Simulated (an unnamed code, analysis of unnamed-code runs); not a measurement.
# A defect in a sheet: V_S-F_S in monolayer BiS2, part 2 of 3

We look for the structure, spin, formation energy and gap states of neutral V_S-F_S in monolayer BiS2. Model: a cell of 36 host atoms with 2 S taken out and 1 F put in.

unnamed code; plane-wave PAW DFT, PBE; supercells relaxed in a periodic cell with vacuum, the primitive cell and the final single points with the Coulomb interaction cut along the normal.

So far. Step 4 (Band edges against the vacuum level): The band edges were searched for over the zone, on the density of this mesh. The valence top lies 5.71 eV and the conduction bottom 4.23 eV below the vacuum level: a gap of 1.47 eV.

## 5. Relaxing the neutral defect

Level of this step: plane-wave PAW DFT, PBE, fully periodic cell with vacuum; relaxation of a defect in a monolayer at fixed charge, a uniform background where charged (unnamed code).

Atoms start from random displacements, so no symmetry is imposed. The relaxation runs in a plain periodic cell, 17 Å high against 33 Å with the cut-off, with 14 Å between the perfect sheet and its image; that is cheaper, but a defect with a dipole feels the field of its images there. The electron count is odd, and the moment is held at 1 μB.

q0_M1.relax/input.yaml reads:

```yaml
crystal:
  lattice:
    - [15.70912552, -0.23361053, 0.0]
    - [-3.04104616, 11.93451513, 0.0]
    - [0.0, 0.0, 17.0]
  atoms:
    - { symbol: Bi, position: [0.4886568, 0.32955227, 0.47297105] }
    - { symbol: Bi, position: [0.19849683, 0.23283228, 0.52702895] }
    - { symbol: S, position: [0.09314715, 0.03104905, 0.5920702] }
    - { symbol: S, position: [0.30087884, 0.10029295, 0.45092846] }
    - { symbol: S, position: [0.09400649, 0.19800216, 0.4079298] }
    - { symbol: S, position: [0.38627479, 0.12875826, 0.54907154] }
    - { symbol: Bi, position: [0.4886568, 0.6628856, 0.47297105] }
    - { symbol: Bi, position: [0.19849683, 0.56616561, 0.52702895] }
    - { symbol: S, position: [0.09314715, 0.36438238, 0.5920702] }
    - { symbol: F, position: [0.30087884, 0.43362628, 0.45092846] }
    - { symbol: S, position: [0.09400649, 0.5313355, 0.4079298] }
    - { symbol: Bi, position: [0.4886568, 0.99621893, 0.47297105] }
    - { symbol: Bi, position: [0.19849683, 0.89949894, 0.52702895] }
    - { symbol: S, position: [0.09314715, 0.69771572, 0.5920702] }
    - { symbol: S, position: [0.30087884, 0.76695961, 0.45092846] }
    - { symbol: S, position: [0.09400649, 0.86466883, 0.4079298] }
    - { symbol: S, position: [0.38627479, 0.79542493, 0.54907154] }
    - { symbol: Bi, position: [0.9886568, 0.32955227, 0.47297105] }
    - { symbol: Bi, position: [0.69849683, 0.23283228, 0.52702895] }
    - { symbol: S, position: [0.59314715, 0.03104905, 0.5920702] }
    - { symbol: S, position: [0.80087884, 0.10029295, 0.45092846] }
    - { symbol: S, position: [0.59400649, 0.19800216, 0.4079298] }
    - { symbol: S, position: [0.88627479, 0.12875826, 0.54907154] }
    - { symbol: Bi, position: [0.9886568, 0.6628856, 0.47297105] }
    - { symbol: Bi, position: [0.69849683, 0.56616561, 0.52702895] }
    - { symbol: S, position: [0.59314715, 0.36438238, 0.5920702] }
    - { symbol: S, position: [0.80087884, 0.43362628, 0.45092846] }
    - { symbol: S, position: [0.59400649, 0.5313355, 0.4079298] }
    - { symbol: S, position: [0.88627479, 0.4620916, 0.54907154] }
    - { symbol: Bi, position: [0.9886568, 0.99621893, 0.47297105] }
    - { symbol: Bi, position: [0.69849683, 0.89949894, 0.52702895] }
    - { symbol: S, position: [0.59314715, 0.69771572, 0.5920702] }
    - { symbol: S, position: [0.80087884, 0.76695961, 0.45092846] }
    - { symbol: S, position: [0.59400649, 0.86466883, 0.4079298] }
    - { symbol: S, position: [0.88627479, 0.79542493, 0.54907154] }
basis:
  ecutwfc: 420
  xc_grid: 2
hamiltonian:
  xc: pbe
kpoints:
  mp_grid: { grid: [2, 1, 1] }
magnetization:
  spin_polarized: true
  initial_magnetization: 1
  spin_locking: { lock_magnetization: hard }
scf:
  occupations: { method: fixed }
  max_iter: 100
output:
  forces: true
relax:
  f_tol: 0.03
  max_steps: 80
  random_displacement: { amplitude: 0.03, seed: 8327 }
```

Launch:

```sh
> dft run input.yaml --threads 8 --pin off --max-ram 15073MiB --backend cpu --events-out ev --progress --plain --runs-dir out
```

Numbers of over 12 decimals in the logs are rounded to 6 here.

What it wrote:

```text
[...]
Crystal: 35 atoms, lattice volume = 3175.096 Å³
Basis set: ecut = 420 eV, 62085 PW (Γ), exchange–correlation on 216×180×240 points (8 copies of the dense FFT grid, shifted against one another)
Bands: 195, of which v1, the nominal top of the filled ones, is band 160 counted from 1 (159 counted from 0)
Symmetry: 1 space group operations
k-points: 2
[...]
Starting moments: Σ|m| = 1 μB on 35 of 35 sites
[...]
SCF iter   1: F=—  HF=-169429.569169 eV  |F-HF|=—  |Δ(HF+E_count)|=         —  Δρ=1.30e-2 (↑1.26e-2 ↓1.30e-2)  dr2=3.90e1  dr2_m=1.37e-2  M=1.000 μB ∫|m|=1.007 μB  β_m=0.30  ethr=3.10e-3  ⟨swp⟩=5.0  Hψ=2320  notcnv=0  defer=116
[...]
spin=Collinear: Resta preconditioning applied to the charge; magnetization (m = ρ↑ − ρ↓) channel mixes plain (no charge-response kernel on spin).
SCF iter   2: F=—  HF=-169420.458651 eV  |F-HF|=—  |Δ(HF+E_count)|=    9.11e0  Δρ=6.27e-3 (↑5.98e-3 ↓6.27e-3)  dr2=6.72e0  dr2_m=7.74e-3  M=1.000 μB ∫|m|=1.011 μB  β_m=0.39  ethr=3.10e-3  ⟨swp⟩=3.0  Hψ=1291  notcnv=0  defer=131
[...]
SCF iter  12: F=-169418.942965 eV  HF=-169418.942965 eV  |F-HF|=1.30e-7  |Δ(HF+E_count)|=   7.37e-7  Δρ=1.69e-6 (↑1.62e-6 ↓1.69e-6)  dr2=4.12e-7  dr2_m=3.26e-8  M=1.000 μB ∫|m|=1.115 μB  ethr=2.79e-10  ⟨swp⟩=2.5  Hψ=1436  notcnv=0
SCF 1 converged in 12 iterations: F = -169418.942965 eV  dr2 = 4.12e-7
[...]
relax step   1: F+E_penalty+E_count = -169418.94296519 eV  Δ(F+E_penalty+E_count) = +0.000e0 eV  max|allowed force component| = 9.596e-1 eV/Å  Δτ_max = 0.0000 Å  (12 SCF iters, dr2 threshold 2.25e-5 eV, accepted)
[...]
relax step   2: F+E_penalty+E_count = -169419.32422174 eV  Δ(F+E_penalty+E_count) = -3.813e-1 eV  max|allowed force component| = 6.679e-1 eV/Å  Δτ_max = 0.1948 Å  (7 SCF iters, dr2 threshold 5.76e-5 eV, accepted)
relax step   3: F+E_penalty+E_count = -169419.54694631 eV  Δ(F+E_penalty+E_count) = -2.227e-1 eV  max|allowed force component| = 4.347e-1 eV/Å  Δτ_max = 0.1950 Å  (7 SCF iters, dr2 threshold 2.79e-5 eV, accepted)
relax step   4: F+E_penalty+E_count = -169419.64641870 eV  Δ(F+E_penalty+E_count) = -9.947e-2 eV  max|allowed force component| = 1.210e-1 eV/Å  Δτ_max = 0.1949 Å  (6 SCF iters, dr2 threshold 8.01e-5 eV, accepted)
relax step   5: F+E_penalty+E_count = -169419.60684171 eV  Δ(F+E_penalty+E_count) = +3.958e-2 eV  max|allowed force component| = 2.781e-1 eV/Å  Δτ_max = 0.2000 Å  (10 SCF iters, dr2 threshold 1.13e-6 eV, rejected (line search))
relax step   6: F+E_penalty+E_count = -169419.66935414 eV  Δ(F+E_penalty+E_count) = -2.294e-2 eV  max|allowed force component| = 4.429e-2 eV/Å  Δτ_max = 0.1000 Å  (11 SCF iters, accepted)
relax step   7: F+E_penalty+E_count = -169419.66613783 eV  Δ(F+E_penalty+E_count) = +3.216e-3 eV  max|allowed force component| = 7.903e-2 eV/Å  Δτ_max = 0.0744 Å  (11 SCF iters, rejected (line search))
relax step   8: F+E_penalty+E_count = -169419.67201484 eV  Δ(F+E_penalty+E_count) = -2.661e-3 eV  max|allowed force component| = 3.819e-2 eV/Å  Δτ_max = 0.0356 Å  (10 SCF iters, accepted)
[...]
relax step   9: F+E_penalty+E_count = -169419.67320254 eV  Δ(F+E_penalty+E_count) = -1.188e-3 eV  max|allowed force component| = 2.682e-2 eV/Å  Δτ_max = 0.0171 Å  (8 SCF iters, accepted)
SCF converged after 8 iterations
Stability checked in part: among states of this total moment the steps that led to this state did not find it unstable. No probe was made; neither looks for a lower state of another moment (fixed_total_moment; see scf.lower_state_search)
Magnetization: 1.0000 μB (160.0000 up, 159.0000 down)
Absolute magnetization: 1.1251 μB (∫|ρ↑−ρ↓|, with the PAW one-centre terms)
[...]
Per-site moments (μB) at R_I (Å): [(0.055640, 1.051520), (0.00550308, 0.987831), (0.00834348, 1.061089), [... 32 left out ...]
Free energy (F): -169419.673203 eV
[...]
Internal energy: -169419.673203 eV  (E = F + TS)
E sigma→0 (E₀):  -169419.673203 eV
Fermi energy:    -0.930823 (↑ -0.930823, ↓ -2.270203) eV
[...]
--- Forces (eV/Å), atoms counted from 1 ---
  atom   1  Bi     0.00756877     0.00238179     0.00199581
  atom   2  Bi     0.00086701    -0.00990040    -0.00462829
  atom   3  S      0.00498226    -0.00476537     0.00220918
  atom   4  S      0.00543318    -0.00975563    -0.00343745
  atom   5  S      0.00495260     0.00972971     0.00459054
  atom   6  S     -0.00349480     0.00010227     0.00369924
  atom   7  Bi     0.01696634    -0.00310309     0.00036430
  atom   8  Bi     0.00512035     0.00014734     0.00525159
  atom   9  S     -0.00030186     0.00118551    -0.01074788
  atom  10  F     -0.01248942     0.01473585    -0.00172812
  atom  11  S      0.00182986    -0.00327593     0.00284153
  atom  12  Bi     0.00683936     0.00485569    -0.00177518
  atom  13  Bi    -0.02681829     0.00178512     0.00407143
  atom  14  S      0.00676425    -0.00458649     0.00123666
  atom  15  S     -0.00069672     0.01276499     0.00033303
  atom  16  S      0.00372940    -0.00520157    -0.00496930
  atom  17  S     -0.00490704    -0.00567349    -0.00003097
  atom  18  Bi     0.00660363    -0.00348331     0.00182908
  atom  19  Bi    -0.00524731     0.00267703    -0.00160136
  atom  20  S      0.00134590     0.00157999     0.00066440
  atom  21  S     -0.00507789    -0.00141962     0.00427788
  atom  22  S     -0.00756965    -0.00439258     0.00208128
  atom  23  S      0.00889519    -0.00388108    -0.00264513
  atom  24  Bi     0.00113722     0.01177630    -0.00198784
[...]
atom  28  S     -0.00571496     0.00556566    -0.00491679
  atom  29  S     -0.00572578     0.00682658    -0.00009332
  atom  30  Bi     0.00387666    -0.00424002    -0.00084913
  atom  31  Bi     0.00293074    -0.00144220     0.00164784
  atom  32  S     -0.00151671     0.00022229     0.00152668
  atom  33  S     -0.00200828     0.00278189    -0.00309504
  atom  34  S     -0.01065400    -0.00228903     0.00147696
  atom  35  S     -0.00022759    -0.00574827    -0.00208457
  max |Σ_I F_I| component: 3.10e-5 eV/Å
--- Relaxed structure (9 steps of the walk, 7 accepted, 0 SCFs on fresh bases) ---
  F+E_penalty+E_count = -169419.67320254 eV   max|allowed force component| = 2.682e-2 eV/Å
  atoms:
    - { symbol: Bi, position: [0.491660, 0.333486, 0.472281] }
    - { symbol: Bi, position: [0.198605, 0.237866, 0.525836] }
    - { symbol: S, position: [0.096813, 0.033408, 0.588277] }
    - { symbol: S, position: [0.304028, 0.105944, 0.449000] }
    - { symbol: S, position: [0.096802, 0.202747, 0.405275] }
    - { symbol: S, position: [0.385599, 0.134080, 0.549619] }
    - { symbol: Bi, position: [0.491477, 0.661389, 0.473708] }
    - { symbol: Bi, position: [0.198592, 0.561326, 0.526014] }
    - { symbol: S, position: [0.088954, 0.362390, 0.591636] }
    - { symbol: F, position: [0.273633, 0.423788, 0.483716] }
    - { symbol: S, position: [0.096659, 0.528817, 0.405580] }
    - { symbol: Bi, position: [0.485010, 0.995155, 0.477679] }
    - { symbol: Bi, position: [0.202552, 0.900952, 0.522152] }
    - { symbol: S, position: [0.097850, 0.698038, 0.589082] }
    - { symbol: S, position: [0.304231, 0.762838, 0.449649] }
    - { symbol: S, position: [0.096712, 0.864915, 0.403991] }
    - { symbol: S, position: [0.385308, 0.790284, 0.550616] }
    - { symbol: Bi, position: [0.988657, 0.329516, 0.469809] }
    - { symbol: Bi, position: [0.697655, 0.232579, 0.526630] }
    - { symbol: S, position: [0.593923, 0.031764, 0.593987] }
    - { symbol: S, position: [0.796397, 0.097493, 0.448549] }
    - { symbol: S, position: [0.588342, 0.197644, 0.409853] }
    - { symbol: S, position: [0.885026, 0.125983, 0.544407] }
    - { symbol: Bi, position: [0.992121, 0.663549, 0.470607] }
    - { symbol: Bi, position: [0.700690, 0.566750, 0.528892] }
    - { symbol: S, position: [0.591918, 0.365481, 0.592634] }
    - { symbol: S, position: [0.799324, 0.435195, 0.450417] }
    - { symbol: S, position: [0.597091, 0.533250, 0.408743] }
    - { symbol: S, position: [0.887536, 0.463455, 0.546515] }
    - { symbol: Bi, position: [0.992130, 0.997616, 0.469219] }
    - { symbol: Bi, position: [0.697631, 0.899349, 0.527515] }
    - { symbol: S, position: [0.592355, 0.695402, 0.593660] }
    - { symbol: S, position: [0.801630, 0.765923, 0.452050] }
    - { symbol: S, position: [0.588346, 0.860226, 0.410667] }
    - { symbol: S, position: [0.891587, 0.798215, 0.546816] }
```

Run time: 3.4 min. Hardware: 8 threads of Arm Neoverse V2, shared host; peak memory 9.6 GiB; 27 min of CPU time.

In the next tables energies count from the displaced start, and moves from the positions in the input.

The steps of the relaxation:

```tsv
step	energy less that of the first step (eV)	largest force component (eV/Å)
1	0.0000	0.9596
2	-0.3813	0.6679
3	-0.6040	0.4347
4	-0.7035	0.1210
5	-0.6639	0.2781
6	-0.7264	0.0443
7	-0.7232	0.0790
8	-0.7290	0.0382
9	-0.7302	0.0268
```

Relaxation steps 5, 7 were tried and not accepted.

The atoms that moved most (Å, from the sites as typed, ahead of the random displacement, the mean shift of all atoms taken out):

```tsv
atom	dx	dy	dz	length
F10	-0.396	-0.110	0.555	0.691
Bi13	0.061	0.018	-0.085	0.106
S34	-0.073	-0.050	0.045	0.099
Bi12	-0.052	-0.011	0.078	0.094
S35	0.077	0.033	-0.040	0.093
S14	0.075	0.004	-0.053	0.092
S22	-0.086	-0.002	0.031	0.091
S3	0.053	0.029	-0.066	0.089
```

The relaxed structure:

```xyz
35
Lattice="15.7091 -0.2336 0.0000 -3.0410 11.9345 0.0000 0.0000 0.0000 17.0000" Properties=species:S:1:pos:R:3
Bi    6.7094    3.8651    8.0288
Bi    2.3966    2.7924    8.9392
S     1.4193    0.3761   10.0007
S     4.4538    1.1934    7.6330
S     0.9041    2.3971    6.8897
S     5.6497    1.5101    9.3435
Bi    5.7094    7.7785    8.0530
Bi    1.4127    6.6528    8.9422
S     0.2953    4.3042   10.0578
F     3.0098    4.9938    8.2232
S    -0.0897    6.2886    6.8949
Bi    4.5928   11.7634    8.1205
Bi    0.4421   10.7051    8.8766
S    -0.5856    8.3079   10.0144
S     2.4594    9.0330    7.6440
S    -1.1110   10.2997    6.8678
S     3.6496    9.3416    9.3605
Bi   14.5289    3.7017    7.9868
Bi   10.2523    2.6127    8.9527
S     9.2334    0.2403   10.0978
S    12.2142    0.9775    7.6253
S     8.6413    2.2213    6.9675
S    13.5199    1.2968    9.2549
Bi   13.5675    7.6874    8.0003
Bi    9.2837    6.6002    8.9912
S     8.1871    4.2236   10.0748
S    11.2332    5.0071    7.6571
S     7.7581    6.2246    6.9486
S    12.5330    5.3238    9.2908
Bi   12.5517   11.6743    7.9767
Bi    8.2242   10.5703    8.9678
S     7.1906    8.1609   10.0922
S    10.2637    8.9537    7.6849
S     6.6264   10.1289    6.9813
S    11.5786    9.3180    9.2959
```

Neighbours of the ideal centre at the end:

```tsv
atom	distance (Å)
F10	1.096
Bi2	2.998
Bi8	3.000
Bi7	3.053
Bi1	3.055
S28	4.146
S9	4.164
S6	4.173
S15	4.173
S4	4.184
S17	4.185
```

With the common shift of the atoms taken out, the largest displacement is 0.69 Å, and the sheet with its defect is 0.10 Å thicker than the perfect one.

(Part 2 of 3 ends here.)

[Logs are printed without paths, hosts, clocks, repeated set-up lines and the standing remarks that a program may print on its own settings, such as how far it seeks lower states.]

[Hosts, paths, dates, database ids (printed as entryN), source tags and the programs' standing remarks are cut or masked in the printed files.]

[Maps of the electrostatic potential energy from the unnamed code leave out the sawtooth potential of an applied field or a dipole correction, so their vacuum need not be flat.]
